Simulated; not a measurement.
**Preparing RbCdF3 (Pm-3m) as a host crystal**

Before any defect goes in: RbCdF3 (Pm-3m) at rest, and how it screens a charge.

Program: an electronic-structure code. Level of theory: plane-wave PAW DFT, PBEsol; relaxation of the host's cell and atoms; PAW set soft_1, in the first sound run; inputs show where later runs differ. Results are calculated unless marked as measured.

### Step 1. The starting structure

It takes space group Pm-3m (No. 221, cubic). Conventional cell: a = 4.425 Å, b = 4.425 Å, c = 4.425 Å, α = 90.00°, β = 90.00°, γ = 90.00°. Rb has 12 F at 3.13 Å nearest. Nearest to Cd lie 6 F at 2.21 Å. Nearest to F lie 2 Cd at 2.21 Å and 4 Rb at 3.13 Å. Farther neighbours and most contacts between anions are not listed.

### Step 2. Host cell relaxation

Lattice and positions are set free, within the symmetry that the program keeps.

The input, cell/input.yaml:

```yaml
crystal:
  lattice:
    - [4.4249807, 0.0, 0.0]
    - [0.0, 4.4249807, 0.0]
    - [0.0, 0.0, 4.4249807]
  atoms:
    - { symbol: Rb, position: [0.0, 0.0, 0.0] }
    - { symbol: Cd, position: [0.5, 0.5, 0.5] }
    - { symbol: F, position: [0.0, 0.5, 0.5] }
    - { symbol: F, position: [0.5, 0.0, 0.5] }
    - { symbol: F, position: [0.5, 0.5, 0.0] }
basis:
  ecutwfc: 420
  xc_grid: 2
hamiltonian:
  xc: pbesol
  pseudopotentials: { kind: paw, paw: { folder: soft_1 }, xc_functional: pbe }
kpoints:
  mp_grid: { grid: [6, 6, 6] }
scf:
  occupations: { method: fixed }
  max_iter: 100
relax:
  f_tol: 0.005
  max_steps: 60
  cell: {}
output:
  forces: true
  stress: true
checkpoint:
  write: "../cell.run"
  compress: false
  write_wavefunctions: false
  write_every: 100000
```

Launch:

```bash
$ dft run input.yaml --threads 4 --pin off --max-ram 15073MiB --backend cpu --events-out ev --progress --plain --runs-dir out
```

Numbers of over 12 decimals in the logs are rounded to 6 here.

The log of the run:

```text
[... repeated set-up lines and file paths are left out, and long positions are rounded to six places ...]
Engine: dft, aarch64-unknown-linux-gnu
Pseudopotentials: kind: paw
Pseudopotential: Rb, paw, valence charge 9, recommended cutoff 420 eV (normal), soft_1/Rb.paw
Pseudopotential: Cd, paw, valence charge 20, recommended cutoff 420 eV (normal), soft_1/Cd.paw
Pseudopotential: F, paw, valence charge 7, recommended cutoff 420 eV (normal), soft_1/F.paw
Functional definition: PBEsol
  exchange = pbesol_x
  correlation = pbesol_c
Crystal: 5 atoms, lattice volume = 86.643 Å³
Basis set: ecut = 420 eV, 1743 PW (Γ), exchange–correlation on 60×60×60 points (8 copies of the dense FFT grid, shifted against one another)
Bands: 30, of which v1, the nominal top of the filled ones, is band 25 counted from 1 (24 counted from 0)
Symmetry: 48 space group operations
Space group: Pm-3m (ITA 221), of the structure as read, at distance tolerance 4.4e-5 Å
k-points: 20 of 216
Non-local potential: Rb, projectors of the file, l = 0: 3, l = 1: 2, l = 2: 2
Non-local potential: Cd, projectors of the file, l = 0: 3, l = 1: 2, l = 2: 2, l = 3: 1
Non-local potential: F, projectors of the file, l = 0: 2, l = 1: 2, l = 2: 1
PAW form: soft (Blöchl's): semilocal exchange-correlation on the pseudo side does not see the compensation charge
PAW frozen core: Rb, regenerated for the run's functional, and the local potential with it (the file was generated under x = pbe(κ = 0.804, μ = 0.219515), c = pbe(β = 0.066725))
PAW frozen core: Cd, regenerated for the run's functional, and the local potential with it (the file was generated under x = pbe(κ = 0.804, μ = 0.219515), c = pbe(β = 0.066725))
PAW frozen core: F, regenerated for the run's functional, and the local potential with it (the file was generated under x = pbe(κ = 0.804, μ = 0.219515), c = pbe(β = 0.066725))
PAW one-centre angular grid: Rb, 110 points (default); XC on 64 Gauss nodes
PAW one-centre angular grid: Cd, 590 points (default); XC on 64 Gauss nodes
PAW one-centre angular grid: F, 110 points (default); XC on 64 Gauss nodes
Initial density: superposition of atomic densities (chi_scale 0.1, normalization cell, long waves kept (reshape's long-wave potential 0.00 eV rms))
Initial wavefunctions: pseudopotential atomic-orbital guess
Functional: x = pbesol(κ = 0.804, μ = 0.123457), c = pbesol(β = 0.046)
SCF iter   1: F=—  HF=-13815.371897 eV  |F-HF|=—  |Δ(HF+E_count)|=         —  Δρ=2.08e-1  dr2=3.14e1  ethr=3.10e-3  ⟨swp⟩=4.7  Hψ=2191  notcnv=0  defer=53
preconditioner: auto → Resta (q_TF=auto, 2.489 Å⁻¹)  ε∞=3.9  [insulator: Δε(μ)=0.544 eV  Ē_g=14.743 eV  n_scr=26 (ndim 8)  ℏωp=25.2 eV  f_vac=0.041  ε∞_Penn≈3.9]
SCF iter   2: F=—  HF=-13806.959406 eV  |F-HF|=—  |Δ(HF+E_count)|=    8.41e0  Δρ=7.35e-2  dr2=2.63e0  ethr=3.10e-3  ⟨swp⟩=3.9  Hψ=1618  notcnv=0  defer=52
SCF iter   3: F=—  HF=-13806.353763 eV  |F-HF|=—  |Δ(HF+E_count)|=   6.06e-1  Δρ=2.19e-2  dr2=4.81e-1  ethr=3.10e-3  ⟨swp⟩=2.0  Hψ=1204  notcnv=0  defer=15
automatic band count: iteration 3 solves 29 bands in place of 30: the levels show a gap, and the empty bands left out lie too high to hold charge; the band table lists the bands solved (type scf.n_extra_bands for more)
SCF iter   4: F=—  HF=-13806.216933 eV  |F-HF|=—  |Δ(HF+E_count)|=   1.37e-1  Δρ=5.34e-3  dr2=3.55e-2  ethr=9.63e-4  ⟨swp⟩=2.7  Hψ=1061  notcnv=0  defer=31
SCF iter   5: F=—  HF=-13806.215443 eV  |F-HF|=—  |Δ(HF+E_count)|=   1.49e-3  Δρ=2.09e-3  dr2=3.49e-3  ethr=7.11e-5  ⟨swp⟩=2.4  Hψ=1134  notcnv=0  defer=35
SCF iter   6: F=—  HF=-13806.216743 eV  |F-HF|=—  |Δ(HF+E_count)|=   1.30e-3  Δρ=5.28e-4  dr2=1.78e-4  ethr=6.99e-6  ⟨swp⟩=3.0  Hψ=1083  notcnv=0  defer=34
SCF iter   7: F=—  HF=-13806.216796 eV  |F-HF|=—  |Δ(HF+E_count)|=   5.24e-5  Δρ=8.49e-5  dr2=4.78e-6  ethr=3.55e-7  ⟨swp⟩=2.0  Hψ=1102  notcnv=0  defer=33
SCF iter   8: F=—  HF=-13806.216454 eV  |F-HF|=—  |Δ(HF+E_count)|=   3.42e-4  Δρ=2.03e-5  dr2=2.30e-7  ethr=9.56e-9  ⟨swp⟩=2.0  Hψ=986  notcnv=0  defer=9
SCF iter   9: F=-13806.216454 eV  HF=-13806.216454 eV  |F-HF|=2.40e-9  |Δ(HF+E_count)|=   1.52e-7  Δρ=2.36e-6  dr2=2.57e-9  ethr=2.00e-10  ⟨swp⟩=4.4  Hψ=2050  notcnv=0
SCF 1 converged in 9 iterations: F = -13806.216454 eV  dr2 = 2.57e-9
  greatest PAW one-centre occupation: 1.000 electrons in one spin orbital (limit 2), on the Cd atom at site 1 (counted from 0), in its partial waves of l = 0
relax step   1: F+E_penalty+E_count = -13806.21645370 eV  Δ(F+E_penalty+E_count) = +0.000e0 eV  max|allowed force component| = 4.399e-29 eV/Å  Δτ_max = 0.0000 Å  P = -0.575 GPa  Ω = 86.643 Å³  (9 SCF iters, dr2 threshold 1.00e-7 eV, accepted)
[... the SCF cycles and remarks between the steps are left out from here to the last step ...]
relax step   2: F+E_penalty+E_count = -13806.21906342 eV  Δ(F+E_penalty+E_count) = -2.610e-3 eV  max|allowed force component| = 4.170e-29 eV/Å  Δτ_max = 0.0000 Å  P = -0.044 GPa  Ω = 85.929 Å³  energy of the carried Pulay correction = +1.222e-3 eV  (5 SCF iters, dr2 threshold 5.00e-7 eV, accepted)
relax step   3: F+E_penalty+E_count = -13806.21806487 eV  Δ(F+E_penalty+E_count) = +9.986e-4 eV  max|allowed force component| = 1.242e-29 eV/Å  Δτ_max = 0.0000 Å  P = -0.072 GPa  Ω = 85.929 Å³  stress off target by 7.19e-2 GPa  SCF on the basis re-selected at this cell (its energy is not comparable with the rows above)  (7 SCF iters)
relax step   4: F+E_penalty+E_count = -13806.21824814 eV  Δ(F+E_penalty+E_count) = -1.833e-4 eV  max|allowed force component| = 1.250e-28 eV/Å  Δτ_max = 0.0000 Å  P = -0.000 GPa  Ω = 85.833 Å³  energy of the carried Pulay correction = +1.616e-4 eV  (5 SCF iters, dr2 threshold 1.29e-8 eV, accepted)
iter 1 solved again at ethr=2.53e-7 eV; its pass at ethr=3.10e-3 eV (dr2=1.27e-4 eV) is discarded
SCF iter   1: F=—  HF=-13806.218547 eV  |F-HF|=—  |Δ(HF+E_count)|=         —  Δρ=1.28e-5  dr2=4.88e-8  ethr=2.53e-7  ⟨swp⟩=3.5  Hψ=3817  notcnv=0  defer=53
eigensolver tolerance schedule: the retry pair's looser diagonalisation over-reported the residual by 2597.90 of it (diagonalisation noise at 0.27 of the residual, at the tolerance the schedule requests for it); [...]
SCF iter   2: F=—  HF=-13806.218170 eV  |F-HF|=—  |Δ(HF+E_count)|=   3.77e-4  Δρ=9.17e-6  dr2=3.22e-8  ethr=9.75e-11  ⟨swp⟩=3.4  Hψ=1461  notcnv=0  defer=51
SCF iter   3: F=—  HF=-13806.218170 eV  |F-HF|=—  |Δ(HF+E_count)|=   3.91e-9  Δρ=4.68e-6  dr2=6.53e-9  ethr=6.45e-11  ⟨swp⟩=2.0  Hψ=752  notcnv=0  defer=51
SCF iter   4: F=—  HF=-13806.218170 eV  |F-HF|=—  |Δ(HF+E_count)|=   2.39e-9  Δρ=1.46e-6  dr2=7.27e-10  ethr=1.31e-11  ⟨swp⟩=2.0  Hψ=780  notcnv=0  defer=51
SCF iter   5: F=-13806.218170 eV  HF=-13806.218170 eV  |F-HF|=0.00e0  |Δ(HF+E_count)|=  6.31e-10  Δρ=1.63e-7  dr2=3.06e-11  ethr=1.00e-12  ⟨swp⟩=3.1  Hψ=2459  notcnv=0
SCF 5 converged in 5 iterations: F = -13806.218170 eV  dr2 = 3.06e-11
relax step   5: F+E_penalty+E_count = -13806.21816996 eV  Δ(F+E_penalty+E_count) = +7.818e-5 eV  max|allowed force component| = 4.828e-29 eV/Å  Δτ_max = 0.0000 Å  P = -0.002 GPa  Ω = 85.833 Å³  stress off target by 2.45e-3 GPa  SCF on the basis re-selected at this cell (its energy is not comparable with the rows above)  (5 SCF iters)
basis re-selected at this cell: Δ(F+E_penalty+E_count) = +7.818e-5 eV, ΔP = -0.002 GPa vs the last step (what re-selecting the basis moved, of the pressure what is left beyond the Pulay correction that the steps carried, after the strain that the cell walked [...]
SCF converged after 5 iterations
Free energy (F): -13806.218170 eV
Harris-Foulkes:  -13806.218170 eV  (|F-HF|=0.00e0)
Internal energy: -13806.218170 eV  (E = F + TS)
E sigma→0 (E₀):  -13806.218170 eV
Fermi energy:    4.413990 eV
--- Per-component energies (eV) ---
  E_band       = -644.688118
  E_kinetic    = 1213.133879
  E_local      = -6486.969276  (includes V_loc(G=0)·N_el)
  E_nonlocal   = 578.301058
  E_hartree    = 2743.996849
  E_xc         = -505.502084
  E_vxc        = -617.465395  (∫ρ·V_xc dr)
  E_paw        = -7199.840133  (= ΣΔE_a)
  E_vpaw       = -819.683742  (= ΣTr[D̂ρ^β])
  E_aug_tail   = 0.002107  (compensation charges beyond the density's cutoff)
  E_ewald      = -4149.933530
  E_core_change = 0.592960  (= ΣΔE_core)
  E_smearing   = -0.000000  (= −TS)
  E_closure    = 0.000000  (closes the sum)
  Σ components = -13806.218170   (vs F -13806.218170, Δ=0.00e0)
--- Forces (eV/Å), atoms counted from 1 ---
  atom   1  Rb     0.00000000    -0.00000000    -0.00000000
  atom   2  Cd     0.00000000     0.00000000     0.00000000
  atom   3  F      0.00000000     0.00000000     0.00000000
  atom   4  F      0.00000000     0.00000000     0.00000000
  atom   5  F     -0.00000000    -0.00000000     0.00000000
  max |Σ_I F_I| component: 1.17e-28 eV/Å
--- Stress (GPa, compression-positive) ---
       -0.002452       0.000000      -0.000000
        0.000000      -0.002452       0.000000
       -0.000000       0.000000      -0.002452
  P = ⅓ Tr σ = -0.0025 GPa (-0.025 kbar)
--- Relaxed structure (3 steps of the walk, 3 accepted, 2 SCFs on fresh bases) ---
  F+E_penalty+E_count = -13806.21816996 eV   max|allowed force component| = 4.828e-29 eV/Å   (the final SCF, on the basis selected at the relaxed cell)
  cell:  # Å, volume = 85.8330 Å³
    - [4.411146, 0, 0]
    - [0, 4.411146, 0.0]
    - [0, 0.0, 4.411146]
  atoms:
    - { symbol: Rb, position: [0, 0, 0] }
    - { symbol: Cd, position: [0.500000, 0.500000, 0.500000] }
    - { symbol: F, position: [0, 0.500000, 0.500000] }
    - { symbol: F, position: [0.500000, 0, 0.500000] }
    - { symbol: F, position: [0.500000, 0.500000, 0] }
```

Wall time 3.9 s (4 threads of Arm Neoverse V2, shared host); peak memory 0.39 GiB; 12 s of CPU time.

Relaxation path:

```
step  energy less that of the first step (eV)  largest force component (eV/Å)  pressure (GPa)  volume (Å³)
   1                                   0.0000                          0.0000           -0.58        86.64
   2                                  -0.0026                          0.0000           -0.04        85.93
   3                                  -0.0016                          0.0000           -0.07        85.93
   4                                  -0.0018                          0.0000            0.00        85.83
  5*                                  -0.0017                          0.0000            0.00        85.83
```

Relaxation steps marked * repeat the geometry before them on a plane-wave basis chosen anew for their cell, so energy and pressure can jump there. The log counts 2 steps on a newly chosen plane-wave basis, not all of them marked here; energy and pressure can jump at such steps.

The run keeps the 48 symmetry operations that it works with, so distortions that break them were not tested.

| conventional cell, symmetrised | before | after | change |
| --- | --- | --- | --- |
| a (Å) | 4.425 | 4.411 | -0.3 % |
| b (Å) | 4.425 | 4.411 | -0.3 % |
| c (Å) | 4.425 | 4.411 | -0.3 % |
| volume (Å³/atom) | 17.33 | 17.17 | -0.9 % |

This step gave:

- pressure: -0.002452 GPa

The relaxation ends with a pressure of 0.00 GPa.

### Step 3. Dielectric tensors of the host

The response to a uniform electric field gives the electronic dielectric tensor.

This step: plane-wave PAW DFPT, PBEsol; dielectric tensors, Born charges and zone-centre modes of the host; PAW set soft_1.

The input, eps/input.yaml:

```yaml
crystal:
  lattice:
    - [4.4111459249, 0.0, 0.0]
    - [0.0, 4.4111459249, 0.0]
    - [0.0, 0.0, 4.4111459249]
  atoms:
    - { symbol: Rb, position: [0.0, 0.0, 0.0] }
    - { symbol: Cd, position: [0.5, 0.5, 0.5] }
    - { symbol: F, position: [0.0, 0.5, 0.5] }
    - { symbol: F, position: [0.5, 0.0, 0.5] }
    - { symbol: F, position: [0.5, 0.5, 0.0] }
basis:
  ecutwfc: 420
hamiltonian:
  xc: pbesol
  pseudopotentials: { kind: paw, paw: { folder: soft_1 }, xc_functional: pbe }
kpoints:
  mp_grid: { grid: [6, 6, 6] }
scf:
  occupations: { method: fixed }
  max_iter: 100
phonons:
  method: dfpt
  dielectric: true
  rigid_motions: translations
```

The log of the run:

```text
[...]
Crystal: 5 atoms, lattice volume = 85.833 Å³
Basis set: ecut = 420 eV, 1743 PW (Γ), exchange–correlation on 60×60×60 points (8 copies of the dense FFT grid, shifted against one another)
Bands: 30, of which v1, the nominal top of the filled ones, is band 25 counted from 1 (24 counted from 0)
Symmetry: 48 space group operations
k-points: 80 of 216 (irreducible under 2 space group operations, time reversal used)
[...]
SCF iter   1: F=—  HF=-13815.327319 eV  |F-HF|=—  |Δ(HF+E_count)|=         —  Δρ=2.08e-1  dr2=3.11e1  ethr=3.10e-3  ⟨swp⟩=4.7  Hψ=8804  notcnv=0  defer=208
[...]
SCF iter  11: F=-13806.218170 eV  HF=-13806.218170 eV  |F-HF|=5.46e-12  |Δ(HF+E_count)|=  7.28e-12  Δρ=1.62e-7  dr2=1.37e-11  ethr=1.00e-12  ⟨swp⟩=13.9  Hψ=15123  notcnv=0
SCF 1 converged in 11 iterations: F = -13806.218170 eV  dr2 = 1.37e-11
[...]
DFPT response loops at Γ: preconditioner auto → none (the input reference at scf.mixing.eps_inf says where Resta's filter doesn't serve); β = 0.50; Broyden in place of MSR1
SCF converged after 11 iterations
Free energy (F): -13806.218170 eV
[...]
Internal energy: -13806.218170 eV  (E = F + TS)
E sigma→0 (E₀):  -13806.218170 eV
Fermi energy:    4.413996 eV
[...]
--- Band table (eV; the first three rows and the last of 80) ---
[...]
[... further k-points left out ...]
--- Phonons (Γ-DFPT): 4 representative perturbations + reference, on 80 of 216 k-points (Σ response iterations 13) ---
  k mesh reduced under 2 symmetry operations, with k and −k counted as one. Each operation leaves every solved perturbation unchanged. A smaller set is not considered because the run solves the response to a homogeneous field
  ASR residual: 1.232e-4 → 0.000e0 eV/Å²; symmetrization residual: 2.945e-6 eV/Å²
  ASR residual per site (eV/Å²): 3.27e-5 3.00e-5 1.23e-4 1.23e-4 1.23e-4
  Γ frequencies (cm⁻¹): 0.00 0.00 0.00 56.02 56.02 56.02 78.82 78.82 78.82 123.83 123.83 123.83 406.90 406.90 406.90
  ε∞ (high-frequency dielectric tensor):
        2.480755    -0.000000     0.000000
       -0.000000     2.480755     0.000000
        0.000000     0.000000     2.480755
  ε⁰ (static dielectric tensor: ions relaxed, cell fixed):
       17.002506     0.000000    -0.000000
        0.000000    17.002506     0.000000
       -0.000000     0.000000    17.002506
  ε⁰ − ε∞ (ionic part):
       14.521751     0.000000    -0.000000
        0.000000    14.521751     0.000000
       -0.000000     0.000000    14.521751
  softest optical mode at Γ: 56.02 cm⁻¹; the repairs (sum rule, projections) moved no ω² at Γ by more than (1.55 cm⁻¹)²
  Born effective charges Z* (e; rows j = field, columns β = displacement):
    site 0:
         1.24041    0.00000    0.00000
        -0.00000    1.24041    0.00000
         0.00000    0.00000    1.24041
    site 1:
         2.37227   -0.00000    0.00000
         0.00000    2.37227    0.00000
         0.00000   -0.00000    2.37227
    site 2:
        -1.78377    0.00000    0.00000
         0.00000   -0.91445    0.00000
         0.00000    0.00000   -0.91445
    site 3:
        -0.91445   -0.00000    0.00000
        -0.00000   -1.78377    0.00000
         0.00000    0.00000   -0.91445
    site 4:
        -0.91445    0.00000   -0.00000
        -0.00000   -0.91445   -0.00000
         0.00000    0.00000   -1.78377
  Z* charge neutrality: 1.600e-5 e pre-enforcement
  k-mesh period / interband length: 26.5 Å / 1.12 Å = 23.59 at k = (0.0000, 0.0000, 0.0000), direct gap 4.654 eV — 14 or more, which is no proof of convergence
  optical modes at Γ without the LO–TO term, one row a degenerate level:
      ω (cm⁻¹)  modes    IR ((D/Å)²/amu)
         56.02      3             3.9607
         78.82      3             0.0000
        123.83      3             6.4200
        406.90      3            12.0146
  optical modes at Γ + LO–TO along q̂ = [1.0000, 0.0000, 0.0000]:
      ω (cm⁻¹)  modes    IR ((D/Å)²/amu)
         56.02      2             2.6404
         78.82      3             0.0000
         81.75      1             0.0745
        123.83      2             4.2800
        195.43      1             1.8401
        406.90      2             8.0098
        462.53      1             5.5505
  optical modes at Γ + LO–TO along q̂ = [0.0000, 1.0000, 0.0000]:
      ω (cm⁻¹)  modes    IR ((D/Å)²/amu)
         56.02      2             2.6404
         78.82      3             0.0000
         81.75      1             0.0745
        123.83      2             4.2800
        195.43      1             1.8401
        406.90      2             8.0098
        462.53      1             5.5505
  optical modes at Γ + LO–TO along q̂ = [0.0000, 0.0000, 1.0000]:
      ω (cm⁻¹)  modes    IR ((D/Å)²/amu)
         56.02      2             2.6404
         78.82      3             0.0000
         81.75      1             0.0745
        123.83      2             4.2800
        195.43      1             1.8401
        406.90      2             8.0098
        462.53      1             5.5505
```

It took 35 s on 4 threads; peak memory 1.1 GiB.

The column dr2 measures how far the density is from self-consistency, as an energy; F and HF (Harris–Foulkes) agree once it is small.

Electronic dielectric tensor:

```
2.48 0.00 0.00
0.00 2.48 0.00
0.00 0.00 2.48
```

Static dielectric tensor:

```
17.00  0.00  0.00
 0.00 17.00  0.00
 0.00  0.00 17.00
```

The electronic dielectric tensor is isotropic, 2.48. The static dielectric tensor is isotropic, 17.00.

### Step 4. Primitive cell on a dense mesh

A dense mesh gives the host's converged energy, against which the supercell's sampling is tested.

This step: plane-wave PAW DFT, PBEsol; single point of the host's primitive cell on a dense mesh; PAW set soft_1.

dense/input.yaml, as its differences from eps/input.yaml of step 3:

```diff
@@ -13,2 +13,3 @@
   ecutwfc: 420
+  xc_grid: 2
 hamiltonian:
@@ -19,7 +20,3 @@
 scf:
-  occupations: { method: fixed }
-  max_iter: 100
-phonons:
-  method: dfpt
-  dielectric: true
-  rigid_motions: translations
+  occupations: { method: fermi_dirac, width: 0.01 }
+  max_iter: 80
```

The log of the run:

```text
[...]
Crystal: 5 atoms, lattice volume = 85.833 Å³
Basis set: ecut = 420 eV, 1743 PW (Γ), exchange–correlation on 60×60×60 points (8 copies of the dense FFT grid, shifted against one another)
Bands: 30, of which v1, the nominal top of the filled ones, is band 25 counted from 1 (24 counted from 0)
Symmetry: 48 space group operations
[...]
k-points: 20 of 216
[...]
SCF iter   1: F=—  HF=-13815.327599 eV  |F-HF|=—  |Δ(HF+E_count)|=         —  Δρ=2.08e-1  dr2=3.11e1  ethr=3.10e-3  ⟨swp⟩=6.5  Hψ=2602  notcnv=0
[...]
SCF iter   9: F=-13806.218170 eV  HF=-13806.218170 eV  |F-HF|=2.40e-9  |Δ(HF+E_count)|=   1.48e-7  Δρ=2.33e-6  dr2=2.44e-9  ethr=2.00e-10  ⟨swp⟩=2.8  Hψ=1187  notcnv=0
SCF 1 converged in 9 iterations: F = -13806.218170 eV  dr2 = 2.44e-9
[...]
SCF converged after 9 iterations
Free energy (F): -13806.218170 eV
[...]
Internal energy: -13806.218170 eV  (E = F + TS)
E sigma→0 (E₀):  -13806.218170 eV
Fermi energy:    5.953118 eV
[...]
```

Elapsed: 0.87 s, on 4 threads; peak memory 0.37 GiB; 2.9 s of CPU time.

(Part 1 of 2 ends here.)

[Logs are printed without paths, hosts, clocks, repeated set-up lines and the standing remarks that a program may print on its own settings, such as how far it seeks lower states.]

[Hosts, paths, dates, database ids (printed as entryN), source tags and the programs' standing remarks are cut or masked in the printed files.]

[Runs of the host that timed out are not shown.]

[For some hosts the program warned that the k-mesh of the response run may be too coarse for force constants and the static dielectric constant; such warnings are not always shown.]
